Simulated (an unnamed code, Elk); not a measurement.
# Optical response of a layer of ZnBr2 (model structure)

A sheet has no bulk dielectric constant, so the results for ZnBr2 (model structure) are given per area. The structure is a model built here, which may or may not match a known phase. The cell is first relaxed with the unnamed code.

Program: Elk 11.2.3 (patched build). Level of theory: DFT, PBE, all-electron APW+lo, Dirac cores, scalar-relativistic bands, independent-particle optical response without local fields. Results are calculated unless marked as measured.

Most raw output is cut from this account.

## 1. Set-up

The cell holds 3 atoms: 2 Br and 1 Zn. Its edges and angles: a = 4.068 Å, b = 4.068 Å, c = 29.665 Å, α = 90.0°, β = 90.0°, γ = 90.0°. All Cl replaced by Br in a single layer of ZnCl2. Vacuum lies along c. The height across the vacuum is the one that the program set for its solve, not the one typed.

## 2. Relaxation

Spectra hang on bond lengths, so the cell is first brought to its minimum.

This step: DFT, PBE, plane-wave PAW, default files, scalar-relativistic, relaxation (unnamed code).

Contents of input.yaml:

```yaml
crystal:
  lattice:
    - [4.06773006, 0.0, 0.0]
    - [0.0, 4.06773006, 0.0]
    - [0.0, 0.0, 18.6675]
  atoms:
    - { symbol: Br, position: [0.5, 0.0, 0.57854864] }
    - { symbol: Br, position: [0.0, 0.5, 0.42145136] }
    - { symbol: Zn, position: [0.0, 0.0, 0.5] }
  periodic: [true, true, false]
kpoints:
  mp_grid: { grid: [6, 6, 1] }
scf:
  occupations: { method: fermi_dirac, width: 0.05 }
hamiltonian:
  xc: pbe
output:
  forces: true
  stress: true
relax:
  f_tol: 0.02
  max_steps: 50
  cell: {}
```

Started as:

```sh
dft run input.yaml --threads 4 --pin off --max-ram 8192MiB --backend cpu --events-out ev --progress --plain --runs-dir out
```

Run time: 8.8 s. Hardware: 4 threads of Arm Neoverse V2, shared host; peak memory 0.64 GiB; 33 s of CPU time.

With the open boundary the program solves in a cell lengthened to 29.7 Å along the normal; volumes below are of that cell.

Relaxation path:

| step | energy less that of the first step (eV) | largest force component (eV/Å) | volume (Å³) |
| --- | --- | --- | --- |
| 1 | 0.0000 | 0.2797 | 490.85 |
| 2 | -0.0312 | 0.0126 | 480.83 |
| 3 | -0.0440 | 0.0810 | 468.06 |
| 4 | -0.0509 | 0.0274 | 453.66 |
| 5 | -0.0511 | 0.0003 | 454.00 |
| 6* | -0.0495 | 0.0003 | 454.00 |

Relaxation steps marked * repeat the geometry before them on a plane-wave basis chosen anew for their cell, so energy and pressure can jump there.

Forces are held to the 8 operations that the run works with; a distortion that breaks them can't arise in this run.

| cell as run | before | after | change |
| --- | --- | --- | --- |
| a (Å) | 4.068 | 3.912 | -3.8 % |
| b (Å) | 4.068 | 3.912 | -3.8 % |

The atoms that moved most (Å, along periodic axes as changes of fractional coordinates times the final cell, across vacuum about the mean position):

| atom | dx | dy | dz | length |
| --- | --- | --- | --- | --- |
| Br1 | 0.000 | 0.000 | 0.015 | 0.015 |
| Br2 | 0.000 | 0.000 | -0.015 | 0.015 |

Final coordinates:

```xyz
3
Lattice="3.9121 0.0000 0.0000 0.0000 3.9121 0.0000 0.0000 0.0000 29.6652" Properties=species:S:1:pos:R:3
Br    1.9560    0.0000   10.8152
Br    0.0000    1.9560    7.8523
Zn    0.0000    0.0000    9.3338
```

The relaxation ends with a largest force component of 2.9e-4 eV/Å.

## 3. Ground state

The self-consistent density comes first; it also tells whether there is a gap, which decides the occupations and the need for a Drude term.

This step: DFT, PBE, all-electron APW+lo, Dirac cores, scalar-relativistic bands, ground state (Elk 11.2.3 (patched build)).

The cell differs from the one that the last finished run ended in (c 29.665 → 18.668 Å).

Contents of elk.in:

```
tasks
  0
  120

xctype
  20

nempty
  30

lorbcnd
  .true.

rgkmax
  7.0

swidth
  0.0018375

maxscl
  100

epsengy
  1e-05

sppath
  './'

avec
  7.392733915968 0.000000000000 0.000000000000
  0.000000000000 7.392733915968 0.000000000000
  0.000000000000 0.000000000000 35.276462431452

atoms
  2
  'Br.in'
  2
  0.500000000000 1.000000000000 0.579358906500   0.000 0.000 0.000
  0.000000000000 0.500000000000 0.420641093500   0.000 0.000 0.000
  'Zn.in'
  1
  0.000000000000 1.000000000000 0.500000000000   0.000 0.000 0.000

ngridk
  14 14 1
```

Started as:

```sh
OMP_NUM_THREADS=4 elk
```

Numbers from this step:

* total energy: -7009 Ha
* Fermi energy: -3.616 eV
* DOS at the Fermi level: 2.00e-9 states/eV/cell
* gap on the k-mesh: 3.378 eV
* direct gap on the mesh: 3.427 eV

There is a gap, 3.38 eV on this mesh (points off the mesh can give less), so no carriers' term is needed.

## 4. Independent particles

With the density converged, the vertical transitions are summed over the zone.

This step: DFT, PBE, all-electron APW+lo, Dirac cores, scalar-relativistic bands, independent-particle optical response without local fields (Elk 11.2.3 (patched build)).

elk.in: that of step 3 with these lines changed.

```diff
@@ -1,4 +1,7 @@
 tasks
-  0
-  120
+  121
+
+optcomp
+  1 1
+  3 3
 
@@ -17,9 +20,7 @@
 swidth
-  0.0018375
+  0.0055124
 
-maxscl
-  100
-
-epsengy
-  1e-05
+wplot
+  400 100 0
+  0.0 0.55124
```

Started as:

```sh
OMP_NUM_THREADS=4 elk
```

This step gave:

- static polarisability along x: 1.388 Å
- strongest absorbance peak: 9.604 eV
- peak absorbance: 14.62 %

The absorbance of the free sheet, E ∥ x has structure finer than the step of the table below, so its rows give means over 0.5 eV, whole bins alone (the curve runs from 0 to 15.0 eV). Peaks (eV: height): 5.33: 7.48, 7.46: 10.3, 8.51: 11.2, 9.60: 14.6.

Values under the direct gap are tails of Lorentzian lines. Absorbance of the free sheet, E ∥ x against photon energy; means over each step:

photon energy (eV), absorbance of the free sheet, E ∥ x (%) and a bar:
```
      0.5        0.0 
      1.0        0.0 
      1.5        0.0 
      2.0        0.0 
      2.5        0.1 
      3.0        0.2 
      3.5        0.9 ##
      4.0        1.5 ###
      4.5        2.0 #####
      5.0        5.7 #############
      5.5        5.5 ############
      6.0        4.7 ###########
      6.5        6.2 ##############
      7.0        7.7 #################
      7.5        9.6 #####################
      8.0        8.8 ####################
      8.5       10.5 ########################
      9.0       10.0 ######################
      9.5       13.4 ##############################
     10.0       11.8 ##########################
     10.5        9.7 ######################
     11.0        6.8 ###############
     11.5        6.6 ###############
     12.0        7.3 ################
     12.5        6.2 ##############
     13.0        5.1 ###########
     13.5        4.8 ###########
     14.0        3.9 #########
     14.5        4.0 #########
```

The Im polarisability per area, E ∥ x has structure finer than the step of the table below, so its rows give means over 0.5 eV, whole bins alone (the curve runs from 0 to 15.0 eV). Peaks (eV: height): 5.29: 2.39, 7.46: 2.42, 8.51: 2.34, 9.60: 2.82.

Values under the direct gap are tails of Lorentzian lines. Table of Im polarisability per area, E ∥ x by photon energy; means over each step:

| photon energy (eV) | Im polarisability per area, E ∥ x (Å) |
| --- | --- |
| 0.5 | 0.00468 |
| 1.0 | 0.00991 |
| 1.5 | 0.0164 |
| 2.0 | 0.0257 |
| 2.5 | 0.0422 |
| 3.0 | 0.0904 |
| 3.5 | 0.384 |
| 4.0 | 0.600 |
| 4.5 | 0.717 |
| 5.0 | 1.91 |
| 5.5 | 1.69 |
| 6.0 | 1.30 |
| 6.5 | 1.59 |
| 7.0 | 1.88 |
| 7.5 | 2.24 |
| 8.0 | 1.90 |
| 8.5 | 2.18 |
| 9.0 | 1.95 |
| 9.5 | 2.58 |
| 10.0 | 2.11 |
| 10.5 | 1.61 |
| 11.0 | 1.04 |
| 11.5 | 0.961 |
| 12.0 | 1.03 |
| 12.5 | 0.831 |
| 13.0 | 0.654 |
| 13.5 | 0.584 |
| 14.0 | 0.462 |
| 14.5 | 0.450 |

Table of Re polarisability per area, E ∥ x by photon energy:

| photon energy (eV) | Re polarisability per area, E ∥ x (Å) |
| --- | --- |
| 0.0 | 1.39 |
| 0.5 | 1.40 |
| 1.0 | 1.42 |
| 1.5 | 1.46 |
| 2.0 | 1.53 |
| 2.5 | 1.64 |
| 3.0 | 1.82 |
| 3.5 | 2.09 |
| 4.0 | 2.01 |
| 4.5 | 2.29 |
| 5.0 | 2.51 |
| 5.5 | 0.649 |
| 6.0 | 1.44 |
| 6.5 | 1.48 |
| 7.0 | 1.40 |
| 7.5 | 0.794 |
| 8.0 | 0.551 |
| 8.5 | 0.500 |
| 9.0 | 0.402 |
| 9.5 | 0.167 |
| 10.0 | -0.853 |
| 10.5 | -1.10 |
| 11.0 | -0.966 |
| 11.5 | -0.629 |
| 12.0 | -0.660 |
| 12.5 | -0.834 |
| 13.0 | -0.710 |
| 13.5 | -0.704 |
| 14.0 | -0.610 |
| 14.5 | -0.548 |

## 5. What came out

```
static polarisability along x : 1.39 Å
strongest absorbance peak     : 9.60 eV
peak absorbance               : 14.6 %
```

In words: At this level (PBE, independent particles) the ZnBr2 sheet has a static in-plane polarisability of 1.39 Å and absorbs 0.0 % of green light at normal incidence. In the base run the highest peak of the absorbance is 14.6 % of normally incident light, at 9.60 eV (E ∥ x, up to 15 eV). On the mesh the gap is 3.38 eV and the least direct gap 3.43 eV. Excitons and phonon-assisted transitions are missing, and so are local fields; PBE gaps are as a rule too small, which pulls the onset down and the polarisability up. The sum runs over mesh points, so small or evenly spaced maxima can still be ripples of the mesh. In the base run the cell is 18.7 Å high, and the in-plane polarisability is (ε − 1) times that height over 4π; a run in another cell uses its own height. Besides steps told in other documents, this task had 3 steps that ran out of time; those not told in a step above aren't shown.

[Machine, clock and banner lines and Python warnings are left out of the logs.]

[Logs are printed without paths, hosts, clocks, repeated set-up lines and the standing remarks that a program may print on its own settings, such as how far it seeks lower states.]

[Hosts, paths, dates, database ids (printed as entryN), source tags and the programs' standing remarks are cut or masked in the printed files.]
